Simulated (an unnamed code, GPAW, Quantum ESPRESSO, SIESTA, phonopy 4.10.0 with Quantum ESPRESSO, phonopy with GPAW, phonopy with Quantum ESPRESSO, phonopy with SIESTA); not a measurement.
**Be2C (Fm-3m): bases and programs for finite displacements**

How far do programs and bases agree on the phonons of Be2C (Fm-3m)?

Program: Quantum ESPRESSO 7.5. Level of theory: DFT PBE, scalar-relativistic, plane waves, SSSP efficiency pseudopotentials (first level). Results are calculated unless marked as measured.

The database entry behind the starting cell differs from later determinations by our own check (0.1 to 0.3 % short, probably kX units), so it need not match the best structure at ambient conditions.

### 1. The structure

The structure is cubic, space group Fm-3m (No. 225). Conventional cell: a = 4.330 Å, b = 4.330 Å, c = 4.330 Å, α = 90.00°, β = 90.00°, γ = 90.00°. Nearest to Be lie 4 C at 1.87 Å. C has 8 Be at 1.87 Å nearest. Farther neighbours are not listed.

### 2. A first look

A cheap run with smearing and empty bands tells whether the crystal has a gap, which sets the smearing width and the k meshes later on.

This step: DFT PBE, scalar-relativistic, plane waves, PAW; PAW set soft_1 (unnamed code).

Contents of input.yaml:

```yaml
crystal:
  lattice:
    - [-2.165, 0.0, 2.165]
    - [0.0, 2.165, 2.165]
    - [-2.165, 2.165, 0.0]
  atoms:
    - { symbol: Be, position: [0.75, 0.75, 0.75] }
    - { symbol: Be, position: [0.25, 0.25, 0.25] }
    - { symbol: C, position: [0.0, 0.0, 0.0] }
kpoints:
  mp_grid: { grid: [8, 8, 8] }
hamiltonian:
  xc: pbe
  pseudopotentials: { kind: paw, paw: { folder: soft_1 } }
scf:
  occupations: { method: gaussian, width: 0.1 }
output:
  forces: true
  stress: true
  eigenvalues: true
```

Command:

```bash
$ dft run input.yaml --threads 4 --pin off --max-ram 9216MiB --backend cpu --events-out ev --progress --plain --runs-dir out
```

Numbers of over 12 decimals in the logs are rounded to 6 here.

Log:

```text
Engine: dft, aarch64-unknown-linux-gnu
Pseudopotentials: kind: paw
Pseudopotential: Be, paw, valence charge 2, recommended cutoff 420 eV (normal), soft_1/Be.paw
Pseudopotential: C, paw, valence charge 4, recommended cutoff 420 eV (normal), soft_1/C.paw
Functional definition: PBE
  parameter kappa = 0.804
  parameter beta = 0.066725
  exchange = pbe_x(kappa = kappa, mu = beta*pi^2/3)
  correlation = pbe_c(beta = beta)
Crystal: 3 atoms, lattice volume = 20.296 Å³
Basis set: ecut = 420 eV, 411 PW (Γ), exchange–correlation on 48×48×48 points (8 copies of the dense FFT grid, shifted against one another)
Bands: 8, of which v1, the nominal top of the filled ones, is band 4 counted from 1 (3 counted from 0)
Symmetry: 48 space group operations
Space group: Fm-3m (ITA 225), of the structure as read, at distance tolerance 2.7e-5 Å
k-points: 29 of 512
Non-local potential: Be, projectors of the file, l = 0: 2, l = 1: 2, l = 2: 1
[...]
E_ewald      = -240.132385
  E_smearing   = -0.000000  (= −TS)
  E_closure    = 0.000000  (closes the sum)
  Σ components = -437.176218   (vs F -437.176218, Δ=0.00e0)
--- Forces (eV/Å), atoms counted from 1 ---
  atom   1  Be    -0.00000000     0.00000000    -0.00000000
  atom   2  Be    -0.00000000    -0.00000000     0.00000000
  atom   3  C      0.00000000     0.00000000    -0.00000000
  max |Σ_I F_I| component: 3.70e-17 eV/Å
--- Stress (GPa, compression-positive) ---
       -0.325314      -0.000000       0.000000
       -0.000000      -0.325314       0.000000
        0.000000       0.000000      -0.325314
  P = ⅓ Tr σ = -0.3253 GPa (-3.253 kbar)
--- Band table (eV; the first three rows and the last of 29) ---
  k-point 0: bands = ["-5.4465", "9.5796", "9.5796", "9.5796", "13.7196", "13.7196", "13.7196", "16.3171"]
  k-point 1: bands = ["-5.1978", "7.7046", "9.1378", "9.1378", "14.3603", "14.3603", "14.8091", "16.9155"]
  k-point 2: bands = ["-4.4694", "4.7563", "8.4161", "8.4161", "15.0723", "15.0723", "15.7499", "18.1972"]
  k-point 28: bands = ["-1.5139", "3.3330", "3.6821", "3.6821", "15.2996", "17.7124", "19.1065", "19.1065"]
[key lines of the parts left out:]
SCF converged after 7 iterations
Free energy (F): -437.176218 eV
Fermi energy:    10.165269 eV
```

Elapsed: 3.2 s, on 4 threads of Arm Neoverse V1, shared host; peak memory 0.3 GiB; 1.2 s of CPU time.

Worked out from the results:

* pressure: -0.3253 GPa
* gap on the k-mesh: 1.171 eV
* volume per atom: 6.765 Å³

A gap of 1.2 eV opens on this mesh, so the crystal is taken as an insulator; the start stands at -0.33 GPa.

### 3. The level's own cell, Quantum ESPRESSO PBE

A level has its own equilibrium cell, which is sought here; levels that aren't relaxed below take the first one's cell. Plane waves with SSSP efficiency potentials: the basis doesn't move with the atoms and converges with the cutoff.

This step: DFT PBE, scalar-relativistic, plane waves, SSSP efficiency pseudopotentials (Quantum ESPRESSO 7.5).

Contents of relax.py:

```python
import os
import numpy as np
from ase.io import read, write
from ase.calculators.espresso import Espresso, EspressoProfile
from ase.constraints import FixSymmetry
from ase.optimize import BFGS
from ase.filters import FrechetCellFilter

def calculator(label):
    return Espresso(profile=EspressoProfile(command='mpirun -n 4 pw.x -nk 4', pseudo_dir=os.path.abspath('pseudo')), directory=label,
                    pseudopotentials={'Be': 'Be.upf', 'C': 'C.upf'}, kpts=(10, 10, 10),
                    input_data=dict(ecutwfc=81.0, ecutrho=648.0, occupations='smearing', smearing='gaussian', degauss=0.002, conv_thr=1e-10,
                                    mixing_beta=0.7, electron_maxstep=200, tprnfor=True, tstress=True))

atoms = read('POSCAR')
atoms.set_constraint(FixSymmetry(atoms, symprec=1e-3))
atoms.calc = calculator('relax')
opt = BFGS(FrechetCellFilter(atoms), trajectory='relax.traj')
if not opt.run(fmax=0.002, steps=80):
    raise RuntimeError('relaxation not converged')
print('cell', atoms.cell.cellpar().round(4), 'volume per atom', round(atoms.get_volume() / len(atoms), 4))
```

Contents of POSCAR:

```
Be C 
 1.0000000000000000
    -2.1650000000000000    0.0000000000000000    2.1650000000000000
     0.0000000000000000    2.1650000000000000    2.1650000000000000
    -2.1650000000000000    2.1650000000000000    0.0000000000000000
 Be  C  
   2   1
Direct
  0.7500000000000000  0.7500000000000000  0.7500000000000000
  0.2500000000000000  0.2500000000000000  0.2500000000000000
 -0.0000000000000000  0.0000000000000000 -0.0000000000000000
```

Command:

```bash
$ python relax.py
```

Log:

```text
[clock times left out]
Step          Energy          fmax
BFGS:    0    -1020.270189        0.016386
BFGS:    1    -1020.270201        0.014358
BFGS:    2    -1020.270239        0.000174
cell [ 3.0637  3.0637  3.0637 60.     60.     60.    ] volume per atom 6.778
```

Little changed from the start: no atom moved by 0.005 Å and no cell edge by 0.1 %.

Numbers from this step:

- volume per atom: 6.778 Å³

The cutoff is raised for this step, since the stress converges more slowly than the forces and a low one would shrink the cell.

### 4. Displaced cells, Quantum ESPRESSO PBE (own cell)

Moving one atom of a 2×2×2 supercell by 0.01 Å and reading all forces gives a row of force constants; symmetry keeps the number of cells small.

Contents of forces.py:

```python
import os
import numpy as np
from ase.io import read, write
from ase.calculators.espresso import Espresso, EspressoProfile
from glob import glob

def calculator(label):
    return Espresso(profile=EspressoProfile(command='mpirun -n 4 pw.x -nk 4', pseudo_dir=os.path.abspath('pseudo')), directory=label,
                    pseudopotentials={'Be': 'Be.upf', 'C': 'C.upf'}, kpts=(5, 5, 5),
                    input_data=dict(ecutwfc=60.0, ecutrho=480.0, occupations='smearing', smearing='gaussian', degauss=0.002, conv_thr=1e-10,
                                    mixing_beta=0.7, electron_maxstep=200, tprnfor=True, tstress=False))

forces = []
for name in sorted(glob('POSCAR-*')):
    atoms = read(name, format='vasp')
    atoms.calc = calculator(name.replace('POSCAR', 'disp'))
    forces.append(atoms.get_forces())
    print(name, 'energy', round(atoms.get_potential_energy(), 6), 'eV  largest force', round(float(abs(forces[-1]).max()), 5), 'eV/A', flush=True)
np.save('forces.npy', np.array(forces))
```

Contents of POSCAR:

```
Be C 
 1.0000000000000000
    -2.1663655000000004    0.0000000000000000    2.1663655000000004
     0.0000000000000000    2.1663655000000008    2.1663655000000008
    -2.1663655000000004    2.1663655000000008    0.0000000000000000
 Be  C  
   2   1
Direct
  0.7499999999999999  0.7499999999999998  0.7500000000000001
  0.2500000000000000  0.2500000000000000  0.2500000000000000
 -0.0000000000000000  0.0000000000000000 -0.0000000000000000
```

Contents of displace.py:

```python
import phonopy
from phonopy.interface.calculator import read_crystal_structure, write_supercells_with_displacements

cell, info = read_crystal_structure('POSCAR', interface_mode='vasp')
ph = phonopy.Phonopy(cell, supercell_matrix=[2, 2, 2], primitive_matrix='P')
ph.generate_displacements(distance=0.01)
write_supercells_with_displacements('vasp', ph.supercell, ph.supercells_with_displacements)
ph.save('phonopy_disp.yaml')
print(len(ph.supercells_with_displacements), 'displaced supercells of', len(ph.supercell), 'atoms')
```

Command:

```bash
$ python displace.py
$ python forces.py
```

Log:

```text
POSCAR-001 energy -8162.13314 eV  largest force 0.09137 eV/A
POSCAR-002 energy -8162.132891 eV  largest force 0.12661 eV/A
```

The largest force components lie between 0.091 and 0.13 eV/Å. The forces are taken at 60 Ry, well under the cutoff of the relaxation, so they carry a larger basis error.

### 5. Force constants by phonopy, Quantum ESPRESSO PBE (own cell)

Forces over shifts give the constants, symmetry fills in the rest, and the drift of the forces is removed so that the acoustic modes vanish at Γ. Only wavevectors that fit the supercell are exact.

Contents of phonons.py:

```python
import numpy as np
import phonopy

ph = phonopy.load('phonopy_disp.yaml', produce_fc=False, is_nac=False)
f = np.load('forces.npy')
ph.forces = f - f.mean(axis=1, keepdims=True)
ph.produce_force_constants()
ph.symmetrize_force_constants()
ph.run_mesh([2, 2, 2], is_gamma_center=True)
for q, w, x in zip(ph.mesh.qpoints, ph.mesh.weights, ph.mesh.frequencies):
    print('q', np.round(q, 4), 'weight', w, 'THz', np.round(x, 3))
ph.run_mesh([15, 15, 15], is_gamma_center=True)
ph.run_thermal_properties(temperatures=[100, 300], cutoff_frequency=0.05)
for t, F, S, C in zip(*ph.thermal_properties.thermal_properties):
    print(f'T {t:.0f} K  F {F:.3f} kJ/mol  S {S:.3f} J/K/mol  Cv {C:.3f} J/K/mol')
```

Command:

```bash
$ python phonons.py
```

Log:

```text
q [0. 0. 0.] weight 1 THz [-0.     0.     0.    19.069 19.069 19.069 20.884 20.884 20.884]
q [-0.5  0.   0. ] weight 4 THz [12.571 12.571 18.034 18.034 18.674 19.902 19.902 23.663 23.975]
q [-0.5 -0.5  0. ] weight 3 THz [11.958 11.958 12.474 18.123 18.123 21.73  21.73  23.12  28.655]
T 100 K  F 32.758 kJ/mol  S 0.862 J/K/mol  Cv 3.168 J/K/mol
T 300 K  F 30.998 kJ/mol  S 20.070 J/K/mol  Cv 38.949 J/K/mol
```

Numbers from this step:

- share of modes beyond 3i cm⁻¹ on the dense interpolated mesh: 0
- lowest frequency on the path: 0 cm⁻¹
- highest optical zone-centre mode (no LO-TO term): 696.6 cm⁻¹
- lowest optical zone-centre mode: 636.1 cm⁻¹
- lowest mode on the q mesh (acoustic ones at the zone centre apart): 398.9 cm⁻¹

No LO-TO term; unit eigenvectors of the mass-weighted matrix. Modes at Γ, with each element's share of the kinetic energy:

```
mode  frequency (cm⁻¹)  symmetry  Be %  C %
   1               0.0       T1u    60   40
   2               0.0       T1u    60   40
   3               0.0       T1u    60   40
   4             636.1       T1u    40   60
   5             636.1       T1u    40   60
   6             636.1       T1u    40   60
   7             696.6       T2g   100    0
   8             696.6       T2g   100    0
   9             696.6       T2g   100    0
```

Displacements in mode 6 (636.1 cm⁻¹), the largest set to 1:
```
Be1 -0.67 -0.02 -0.02
Be2 -0.67 -0.02 -0.02
C3   1.00  0.03  0.03
```

Displacements in mode 9 (696.6 cm⁻¹), the largest set to 1:
```
Be1 -1.00  0.00 -0.01
Be2  1.00  0.00  0.01
C3   0.00  0.00  0.00
```

Frequencies (cm⁻¹) at each irreducible wavevector; negative means imaginary. Frequencies by wavevector:

```
q (fractions)  star  mode 1  mode 2  mode 3  mode 4  mode 5  mode 6  mode 7  mode 8  mode 9
        0 0 0     1       0       0       0   636.1   636.1   636.1   696.6   696.6   696.6
     -0.5 0 0     4   419.3   419.3   601.6   601.6   622.9   663.9   663.9   789.3   799.7
  -0.5 -0.5 0     3   398.9   398.9   416.1   604.5   604.5   724.8   724.8   771.2   955.8
```

Phonopy, no LO-TO term. Phonon branches along the path, in cm⁻¹:

```
    point  branch 1  branch 2  branch 3  branch 4  branch 5  branch 6  branch 7  branch 8  branch 9
        Γ         0         0         0       636       636       636       697       697       697
  halfway       280       280       570       578       619       619       721       721       799
        X       399       399       416       604       604       725       725       771       956
  halfway       401       406       442       596       627       724       729       762       941
        U       402       430       504       568       676       719       735       736       901
jump to K       402       430       504       568       676       719       735       736       901
  halfway       299       370       553       589       621       673       699       706       777
        Γ         0         0         0       636       636       636       697       697       697
  halfway       290       290       463       634       634       670       670       688       762
        L       419       419       602       602       623       664       664       789       800
  halfway       421       457       511       586       646       682       749       774       824
        W       375       449       573       573       616       708       708       832       863
  halfway       382       437       459       611       619       700       752       761       926
        X       399       399       416       604       604       725       725       771       956
```

The phonon branches as a text plot (rows in cm⁻¹):

```
    936 |          ******                                    ****
    896 |        **      *                                  *
    856 |       *         ***                          *****
    816 |      *             **                **************
    777 |     *     ****       **           *** *******      ****
    737 |    ******************* **       **  **     ****   *****
    697 |*****   *        ***************** **     ************
    657 | ****          **    * ******* ****************
    617 |***************      ***********   *******     *********
    577 |      *        **  ** **             **  **********
    538 |       *         *** * *                   *  *** *
    498 |     *  *       *   *   *           *       **     *
    458 |         **    * *** *             *       ***********
    418 |    *      ********   *  *        *    ********      ***
    378 |         ***       *** *             **        *********
    339 |        *             *          *  *
    299 |   *  **               ** *        *
    259 |     *                  **      * *
    219 |  *                      ***     *
    179 |    *                     *    *
    139 |   *                       *    *
    100 | **                        *** *
     60 | *                          **
     20 |*                             *
         Γ           X  U|K            Γ         L        W     X
```

The phonon density of states has structure finer than the step of the table below, so its rows give means over 25 cm⁻¹, whole bins alone (the curve runs from -10 to 993 cm⁻¹). Peaks (cm⁻¹: height): Be 387.3: 0.0164, 450.4: 0.0143, 627.0: 0.0139, 702.6: 0.0222, 809.8: 0.0103; C 412.5: 0.00311, 620.6: 0.0160, 690.0: 0.0163.

Phonopy on the run's constants, 21x21x21 mesh, Gaussian sigma 7.2 cm-1. Phonon density of states against wavenumber; means over each step; values in 1/cm⁻¹/cell:

```
wavenumber (cm⁻¹)       Be        C
               25        0        0
               50   4.6e-5   2.9e-5
               75   5.4e-5   3.7e-5
              100   1.7e-4   1.1e-4
              125   2.0e-4   1.3e-4
              150   3.5e-4   2.2e-4
              175   4.4e-4   2.7e-4
              200   7.5e-4   4.6e-4
              225   7.4e-4   4.2e-4
              250  0.00136   7.8e-4
              275  0.00153   7.8e-4
              300  0.00219  0.00109
              325  0.00315  0.00138
              350  0.00445  0.00158
              375   0.0109  0.00217
              400   0.0143  0.00259
              425   0.0102  0.00293
              450   0.0129  0.00246
              475  0.00806  0.00158
              500  0.00682  0.00152
              525  0.00819  0.00240
              550  0.00719  0.00228
              575  0.00863  0.00442
              600   0.0121   0.0106
              625   0.0131   0.0148
              650  0.00955  0.00961
              675   0.0123   0.0107
              700   0.0211   0.0142
              725   0.0172   0.0131
              750   0.0118  0.00914
              775  0.00771  0.00387
              800  0.00865  0.00230
              825  0.00769  0.00123
              850  0.00578   4.6e-4
              875  0.00446   2.2e-4
              900  0.00314   1.0e-4
              925  0.00210   3.7e-5
              950   8.0e-4   4.1e-6
              975   2.2e-5        0
```

The lowest mode on the 2×2×2 mesh, acoustic ones at Γ apart, lies at 399 cm⁻¹.

### 6. Relaxing the cell, GPAW PBE

A level has its own equilibrium cell, which is sought here; levels that aren't relaxed below take the first one's cell. Plane waves don't move with the atoms and converge with the cutoff; the PAW setups add fixed atomic parts.

This step: DFT PBE, scalar-relativistic, plane waves, GPAW PAW setups (GPAW 26.7.0).

Contents of relax.py:

```python
import os
import numpy as np
from ase.io import read, write
from gpaw import GPAW, PW, FermiDirac
from ase.constraints import FixSymmetry
from ase.optimize import BFGS
from ase.filters import FrechetCellFilter

def calculator(label):
    return GPAW(mode=PW(850), xc='PBE', kpts={'size': (10, 10, 10), 'gamma': True}, occupations=FermiDirac(0.01),
                convergence={'forces': 1e-4, 'density': 1e-7}, maxiter=200, txt=label + '.txt')

atoms = read('POSCAR')
atoms.set_constraint(FixSymmetry(atoms, symprec=1e-3))
atoms.calc = calculator('relax')
opt = BFGS(FrechetCellFilter(atoms), trajectory='relax.traj')
if not opt.run(fmax=0.002, steps=80):
    raise RuntimeError('relaxation not converged')
print('cell', atoms.cell.cellpar().round(4), 'volume per atom', round(atoms.get_volume() / len(atoms), 4))
```

POSCAR is that of step 4.

Command:

```bash
$ mpirun -n 4 gpaw python relax.py
```

Log:

```text
[clock times left out]
Step          Energy          fmax
BFGS:    0      -17.265133        0.089200
BFGS:    1      -17.265501        0.078029
BFGS:    2      -17.266814        0.000581
cell [ 3.0741  3.0741  3.0741 60.     60.     60.    ] volume per atom 6.8474
cell [ 3.0741  3.0741  3.0741 60.     60.     60.    ] volume per atom 6.8474
cell [ 3.0741  3.0741  3.0741 60.     60.     60.    ] volume per atom 6.8474
cell [ 3.0741  3.0741  3.0741 60.     60.     60.    ] volume per atom 6.8474
```

Hardware: 4 MPI ranks.

The steps of the relaxation:

```
step  energy less that of the first step (eV)  volume (Å³)
   1                                   0.0000        20.33
   2                                  -0.0004        20.36
   3                                  -0.0017        20.54
```

```
conventional cell, symmetrised  before  after  change
                         a (Å)   4.333  4.347  +0.3 %
                         b (Å)   4.333  4.347  +0.3 %
                         c (Å)   4.333  4.347  +0.3 %
              volume (Å³/atom)    6.78   6.85  +1.0 %
```

The relaxed structure:

```cif
data_structure
_symmetry_space_group_name_H-M 'P 1'
_symmetry_Int_Tables_number 1
_cell_length_a 3.0741
_cell_length_b 3.0741
_cell_length_c 3.0741
_cell_angle_alpha 60.000
_cell_angle_beta 60.000
_cell_angle_gamma 60.000
_cell_volume 20.54
loop_
_atom_site_label
_atom_site_type_symbol
_atom_site_fract_x
_atom_site_fract_y
_atom_site_fract_z
_atom_site_occupancy
Be1 Be 0.75000 0.75000 0.75000 1
Be2 Be 0.25000 0.25000 0.25000 1
C3 C 0.00000 0.00000 0.00000 1
```

Worked out from the results:

```yaml
volume_per_atom: 6.847 Å³
```

Its volume is 1.0 % above that of the first level. The cutoff is raised for this step, since the stress converges more slowly than the forces and a low one would shrink the cell.

(Part 1 of 3 ends here.)

[Host names and launcher messages were left out of these logs when they were recorded.]

[Logs are printed without paths, hosts, clocks, repeated set-up lines and the standing remarks that a program may print on its own settings, such as how far it seeks lower states.]

[Hosts, paths, dates, database ids (printed as entryN), source tags and the programs' standing remarks are cut or masked in the printed files.]
